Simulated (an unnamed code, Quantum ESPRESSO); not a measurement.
## Quantum ESPRESSO and the unnamed code on the carriers of CdF2

How far can the band-edge numbers of CdF2 be trusted? Compute them twice, with different programs.

Calculated with Quantum ESPRESSO 7.5 and the unnamed code; DFT LDA, scalar-relativistic, plane waves, GBRV ultrasoft pseudopotentials, in the first sound run; inputs show where later runs differ.

**1. The starting structure**

The structure is cubic, space group Fm-3m (No. 225). Conventional cell: a = 5.307 Å, b = 5.307 Å, c = 5.307 Å, α = 90.00°, β = 90.00°, γ = 90.00°. Nearest to Cd lie 8 F at 2.30 Å. F has 4 Cd at 2.30 Å nearest. Farther neighbours and most contacts between anions are not listed.

**2. Ground state, Quantum ESPRESSO**

The self-consistent density of the unstrained cell, on which its band runs build.

scf.in reads:

```
&control
   calculation = 'scf'
   prefix = 'x'
   outdir = './tmp'
   pseudo_dir = './pseudo'
   tprnfor = .true.
   tstress = .true.
/
&system
   ibrav = 0
   nat = 3
   ntyp = 2
   ecutwfc = 45.0
   ecutrho = 270.0
   occupations = 'fixed'
   nbnd = 15
/
&electrons
   conv_thr = 1.0d-12
   mixing_beta = 0.7
   electron_maxstep = 100
/
ATOMIC_SPECIES
 Cd    112.4140  Cd.upf
 F      18.9984  F.upf
CELL_PARAMETERS angstrom
     0.000000000    2.653749197    2.653749197
     2.653749197    0.000000000    2.653749197
     2.653749197    2.653749197    0.000000000
ATOMIC_POSITIONS crystal
 Cd     0.000000000   0.000000000   0.000000000
 F      0.250000000   0.250000000   0.250000000
 F      0.750000000   0.750000000   0.750000000
K_POINTS automatic
 6 6 6 0 0 0
```

Command:

```
> OMP_NUM_THREADS=1 mpirun -n 4 pw.x -nk 4 -in scf.in > scf.out
```

Log:

```text
Program PWSCF v.7.5

     This program is part of the open-source Quantum ESPRESSO suite
     for quantum simulation of materials; please cite
         "P. Giannozzi et al., J. Phys.:Condens. Matter 21 395502 (2009);
         "P. Giannozzi et al., J. Phys.:Condens. Matter 29 465901 (2017);
         "P. Giannozzi et al., J. Chem. Phys. 152 154105 (2020);
     in publications or presentations arising from this work. More details at

     Message from routine setup:
     using ibrav=0 with symmetry is DISCOURAGED, use correct ibrav instead

     G-vector sticks info
     --------------------
     sticks:   dense  smooth     PW     G-vecs:    dense   smooth      PW
     Sum         931     625    199                18883    10177    1807

     Using Slab Decomposition

     bravais-lattice index     =            0
     lattice parameter (alat)  =       7.0921  a.u.
     unit-cell volume          =     252.2355 (a.u.)^3
     number of atoms/cell      =            3
     number of atomic types    =            2
     number of electrons       =        26.00
     number of Kohn-Sham states=           15
     kinetic-energy cutoff     =      45.0000  Ry
     charge density cutoff     =     270.0000  Ry
     scf convergence threshold =      1.0E-12
     mixing beta               =       0.7000
     number of iterations used =            8  plain     mixing
     Exchange-correlation=  SLA  PZ   NOGX NOGC
                           (   1   1   0   0   0   0   0)

     celldm(1)=   7.092082  celldm(2)=   0.000000  celldm(3)=   0.000000
     celldm(4)=   0.000000  celldm(5)=   0.000000  celldm(6)=   0.000000

     crystal axes: (cart. coord. in units of alat)
               a(1) = (   0.000000   0.707107   0.707107 )
               a(2) = (   0.707107   0.000000   0.707107 )
               a(3) = (   0.707107   0.707107   0.000000 )

     reciprocal axes: (cart. coord. in units 2 pi/alat)
               b(1) = ( -0.707107  0.707107  0.707107 )
               b(2) = (  0.707107 -0.707107  0.707107 )
               b(3) = (  0.707107  0.707107 -0.707107 )

     PseudoPot. # 1 for Cd read from file:
     ./pseudo/Cd.upf
     Pseudo is Ultrasoft + core correction, Zval = 12.0
     Using radial grid of  889 points,  6 beta functions with:
                l(1) =   0
                l(2) =   0
                l(3) =   1
                l(4) =   1
                l(5) =   2
                l(6) =   2
     Q(r) pseudized with  6 coefficients,  rinner =    1.000   1.000   1.000
                                                       1.000   1.000

     PseudoPot. # 2 for F  read from file:
     ./pseudo/F.upf
     Pseudo is Ultrasoft, Zval =  7.0
     Using radial grid of  799 points,  4 beta functions with:
                l(1) =   0
                l(2) =   0
                l(3) =   1
                l(4) =   1
     Q(r) pseudized with  8 coefficients,  rinner =    0.950   0.950   0.950

     atomic species   valence    mass     pseudopotential
     Cd               12.00   112.41400     Cd( 1.00)
     F                 7.00    18.99840     F ( 1.00)

     48 Sym. Ops., with inversion, found

   Cartesian axes

     site n.     atom                  positions (alat units)
         1        Cd     tau(   1) = (   0.0000000   0.0000000   0.0000000  )
         2        F      tau(   2) = (   0.3535534   0.3535534   0.3535534  )
         3        F      tau(   3) = (   1.0606602   1.0606602   1.0606602  )

     number of k points=    16
                       cart. coord. in units 2pi/alat
        k(    1) = (   0.0000000   0.0000000   0.0000000), wk =   0.0092593
        k(    2) = (   0.1178511   0.1178511  -0.1178511), wk =   0.0740741
        k(    3) = (   0.2357023   0.2357023  -0.2357023), wk =   0.0740741
        k(    4) = (  -0.3535534  -0.3535534   0.3535534), wk =   0.0370370
        k(    5) = (   0.2357023   0.0000000  -0.0000000), wk =   0.0555556
        k(    6) = (   0.3535534   0.1178511  -0.1178511), wk =   0.2222222
        k(    7) = (  -0.2357023  -0.4714045   0.4714045), wk =   0.2222222
        k(    8) = (  -0.1178511  -0.3535534   0.3535534), wk =   0.2222222
        k(    9) = (   0.0000000  -0.2357023   0.2357023), wk =   0.1111111
        k(   10) = (   0.4714045   0.0000000  -0.0000000), wk =   0.0555556
        k(   11) = (  -0.1178511  -0.5892557   0.5892557), wk =   0.2222222
        k(   12) = (  -0.0000000  -0.4714045   0.4714045), wk =   0.1111111
        k(   13) = (  -0.7071068   0.0000000   0.0000000), wk =   0.0277778
        k(   14) = (  -0.2357023  -0.4714045   0.7071068), wk =   0.2222222
        k(   15) = (  -0.1178511  -0.3535534   0.5892557), wk =   0.2222222
        k(   16) = (  -0.7071068   0.2357023   0.0000000), wk =   0.1111111

     Dense  grid:    18883 G-vectors     FFT dimensions: (  40,  40,  40)

     Smooth grid:    10177 G-vectors     FFT dimensions: (  32,  32,  32)

     Initial potential from superposition of free atoms

     starting charge      25.5000, renormalised to      26.0000

     negative rho (up, down):  2.067E-02 0.000E+00
     Starting wfcs are   17 randomized atomic wfcs

     per-process dynamical memory:    21.5 Mb

     Self-consistent Calculation

     iteration #  1     ecut=    45.00 Ry     beta= 0.70
     Davidson diagonalization with overlap
     ethr =  1.00E-02,  avg # of iterations =  2.2

     Threshold (ethr) on eigenvalues was too large:
     Diagonalizing with lowered threshold

     Davidson diagonalization with overlap
     ethr =  3.31E-04,  avg # of iterations =  1.6

     negative rho (up, down):  2.052E-02 0.000E+00

     total energy              =    -211.76029489 Ry
     estimated scf accuracy    <       0.08366531 Ry

     iteration #  2     ecut=    45.00 Ry     beta= 0.70
     Davidson diagonalization with overlap
     ethr =  3.22E-04,  avg # of iterations =  2.1

     negative rho (up, down):  2.071E-02 0.000E+00

     total energy              =    -211.77555386 Ry
     estimated scf accuracy    <       0.08195817 Ry

     iteration #  3     ecut=    45.00 Ry     beta= 0.70
     Davidson diagonalization with overlap
     ethr =  3.15E-04,  avg # of iterations =  2.0

     negative rho (up, down):  2.073E-02 0.000E+00

     total energy              =    -211.79234184 Ry
     estimated scf accuracy    <       0.00077221 Ry

     iteration #  4     ecut=    45.00 Ry     beta= 0.70
     Davidson diagonalization with overlap
     ethr =  2.97E-06,  avg # of iterations =  3.0

     negative rho (up, down):  2.073E-02 0.000E+00

     total energy              =    -211.79240512 Ry
     estimated scf accuracy    <       0.00006960 Ry

     iteration #  5     ecut=    45.00 Ry     beta= 0.70
     Davidson diagonalization with overlap
     ethr =  2.68E-07,  avg # of iterations =  4.7

     negative rho (up, down):  2.075E-02 0.000E+00

     total energy              =    -211.79244943 Ry
     estimated scf accuracy    <       0.00000132 Ry

     iteration #  6     ecut=    45.00 Ry     beta= 0.70
     Davidson diagonalization with overlap
     ethr =  5.09E-09,  avg # of iterations =  5.0

     negative rho (up, down):  2.075E-02 0.000E+00

     total energy              =    -211.79245027 Ry
     estimated scf accuracy    <       0.00000053 Ry

     iteration #  7     ecut=    45.00 Ry     beta= 0.70
     Davidson diagonalization with overlap
     ethr =  2.03E-09,  avg # of iterations =  2.0

     negative rho (up, down):  2.076E-02 0.000E+00

     total energy              =    -211.79245035 Ry
     estimated scf accuracy    <          7.7E-09 Ry

     iteration #  8     ecut=    45.00 Ry     beta= 0.70
     Davidson diagonalization with overlap
     ethr =  2.97E-11,  avg # of iterations =  4.5

     negative rho (up, down):  2.076E-02 0.000E+00

     total energy              =    -211.79245036 Ry
     estimated scf accuracy    <          6.1E-10 Ry

     iteration #  9     ecut=    45.00 Ry     beta= 0.70
     Davidson diagonalization with overlap
     ethr =  2.35E-12,  avg # of iterations =  3.6

     negative rho (up, down):  2.076E-02 0.000E+00

     total energy              =    -211.79245036 Ry
     estimated scf accuracy    <          1.5E-10 Ry

     iteration # 10     ecut=    45.00 Ry     beta= 0.70
     Davidson diagonalization with overlap
     ethr =  5.76E-13,  avg # of iterations =  2.4

     negative rho (up, down):  2.076E-02 0.000E+00

     End of self-consistent calculation

          k = 0.0000 0.0000 0.0000 (  1243 PWs)   bands (ev):

   -15.7672 -14.4531  -0.7940  -0.7940  -0.7940   0.7128   0.7128   3.8320
     3.8320   3.8320   4.6028   4.6028   4.6028   7.9056  17.4604

          k = 0.1179 0.1179-0.1179 (  1291 PWs)   bands (ev):

   -15.6645 -14.5440  -0.6784  -0.6784  -0.4629   0.6732   0.6732   3.0655
     3.6642   3.6642   4.2847   4.5911   4.5911   8.9323  16.3410

          k = 0.2357 0.2357-0.2357 (  1272 PWs)   bands (ev):

   -15.4039 -14.7746  -0.4664  -0.4664   0.3642   0.6927   0.6927   2.1260
     3.1925   3.1925   3.2690   4.6283   4.6283  10.8972  14.8510

          k =-0.3536-0.3536 0.3536 (  1260 PWs)   bands (ev):

   -15.1224 -15.0380  -0.3876  -0.3876   0.7949   0.7949   0.9874   1.9211
     2.3902   2.8807   2.8807   4.6594   4.6594  12.2331  13.8859

          k = 0.2357 0.0000-0.0000 (  1303 PWs)   bands (ev):

   -15.6347 -14.5669  -0.6237  -0.6237  -0.3666   0.4983   0.7478   2.9183
     3.4637   3.4637   4.5618   4.5895   4.5895   9.1490  16.1479

          k = 0.3536 0.1179-0.1179 (  1296 PWs)   bands (ev):

   -15.4411 -14.7297  -0.4052  -0.4032   0.2455   0.3223   0.7812   2.1168
     2.9642   3.0331   4.2037   4.5445   4.6638  10.6689  15.2107

          k =-0.2357-0.4714 0.4714 (  1286 PWs)   bands (ev):

   -15.1724 -14.9704  -0.3294  -0.2446   0.5316   0.7771   0.8717   1.5652
     2.6114   2.6693   3.4716   4.5667   4.6978  12.2904  14.3942

          k =-0.1179-0.3536 0.3536 (  1287 PWs)   bands (ev):

   -15.2555 -14.8963  -0.3905  -0.2502   0.5506   0.6775   0.8177   1.5451
     2.8414   3.0091   3.3113   4.5808   4.6531  11.8474  14.7359

          k = 0.0000-0.2357 0.2357 (  1293 PWs)   bands (ev):

   -15.5145 -14.6721  -0.5410  -0.4866   0.0121   0.5310   0.7273   2.2964
     3.2327   3.4885   3.9934   4.5370   4.6084  10.1368  15.5899

          k = 0.4714 0.0000-0.0000 (  1283 PWs)   bands (ev):

   -15.3547 -14.7832  -0.2268  -0.1227  -0.1227   0.5517   0.8184   2.0470
     2.4226   2.4226   4.4400   4.7759   4.7759  11.3926  14.8488

          k =-0.1179-0.5893 0.5893 (  1278 PWs)   bands (ev):

   -15.2030 -14.9057  -0.4468   0.1240   0.2696   0.7703   0.8205   1.5746
     2.1019   2.3491   4.2312   4.6097   4.8203  12.6652  14.8236

          k =-0.0000-0.4714 0.4714 (  1292 PWs)   bands (ev):

   -15.0694 -15.0457  -0.3381   0.1031   0.5031   0.6063   0.6779   1.3425
     2.4962   2.8551   3.4635   4.5606   4.7418  12.8209  15.4371

          k =-0.7071 0.0000 0.0000 (  1298 PWs)   bands (ev):

   -15.2062 -14.8862  -0.6897   0.3712   0.3712   0.8541   1.0606   1.6599
     1.6599   1.8410   4.3444   4.8957   4.8957  13.0607  14.5516

          k =-0.2357-0.4714 0.7071 (  1278 PWs)   bands (ev):

   -15.2620 -14.8729  -0.2999  -0.0776   0.1695   0.6770   0.8011   1.5360
     2.6542   2.7102   3.9771   4.4105   4.8078  11.9777  14.9958

          k =-0.1179-0.3536 0.5893 (  1280 PWs)   bands (ev):

   -15.0682 -15.0469  -0.2513   0.0383   0.3916   0.5794   0.7564   1.3630
     2.4377   3.0762   3.3661   4.3813   4.8736  12.8500  15.0861

          k =-0.7071 0.2357 0.0000 (  1280 PWs)   bands (ev):

   -15.1289 -14.9690  -0.4014   0.3770   0.4230   0.4365   0.6795   1.3909
     2.2251   2.5845   4.0770   4.2652   4.9714  13.1214  15.6045

     highest occupied, lowest unoccupied level (ev):     4.9714    7.9056

!    total energy              =    -211.79245036 Ry
     estimated scf accuracy    <          5.4E-13 Ry

     The total energy is the sum of the following terms:
     one-electron contribution =     -56.75696948 Ry
     hartree contribution      =      50.51936102 Ry
     xc contribution           =     -57.41699041 Ry
     ewald contribution        =    -148.13785149 Ry

     convergence has been achieved in  10 iterations

     negative rho (up, down):  2.076E-02 0.000E+00

     Forces acting on atoms (cartesian axes, Ry/au):

     atom    1 type  1   force =     0.00000000    0.00000000    0.00000000
     atom    2 type  2   force =    -0.00000000    0.00000000   -0.00000000
     atom    3 type  2   force =     0.00000000   -0.00000000    0.00000000

     Total force =     0.000000     Total SCF correction =     0.000000

     Computing stress (Cartesian axis) and pressure

     negative rho (up, down):  2.076E-02 0.000E+00
          total   stress  (Ry/bohr**3)                   (kbar)     P=        0.74
   0.00000503   0.00000000   0.00000000            0.74        0.00        0.00
   0.00000000   0.00000503   0.00000000            0.00        0.74        0.00
   0.00000000   0.00000000   0.00000503            0.00        0.00        0.74

     Writing all to output data dir ./tmp/x.save/ :
     XML data file, charge density, pseudopotentials, collected wavefunctions

   JOB DONE.
```

Wall time 2.3 s (4 MPI ranks of Arm Neoverse V2, shared host); peak memory 0.09 GiB.

Numbers from this step:

```
free energy                  : -2881.5831 eV
energy per atom              : -960.5277 eV
volume per atom              : 12.46 Å³
pressure                     : 0.074 GPa
gap on the ground-state mesh : 2.934 eV
```

At this level the gap is 2.93 eV on the k-mesh of the self-consistent run, which can miss the band edges.

[end of part 1 of 4]

[Launcher and loader lines and one remark on files are left out of these logs.]

[Logs are printed without paths, hosts, clocks, repeated set-up lines and the standing remarks that a program may print on its own settings, such as how far it seeks lower states.]

[Hosts, paths, dates, database ids (printed as entryN), source tags and the programs' standing remarks are cut or masked in the printed files.]
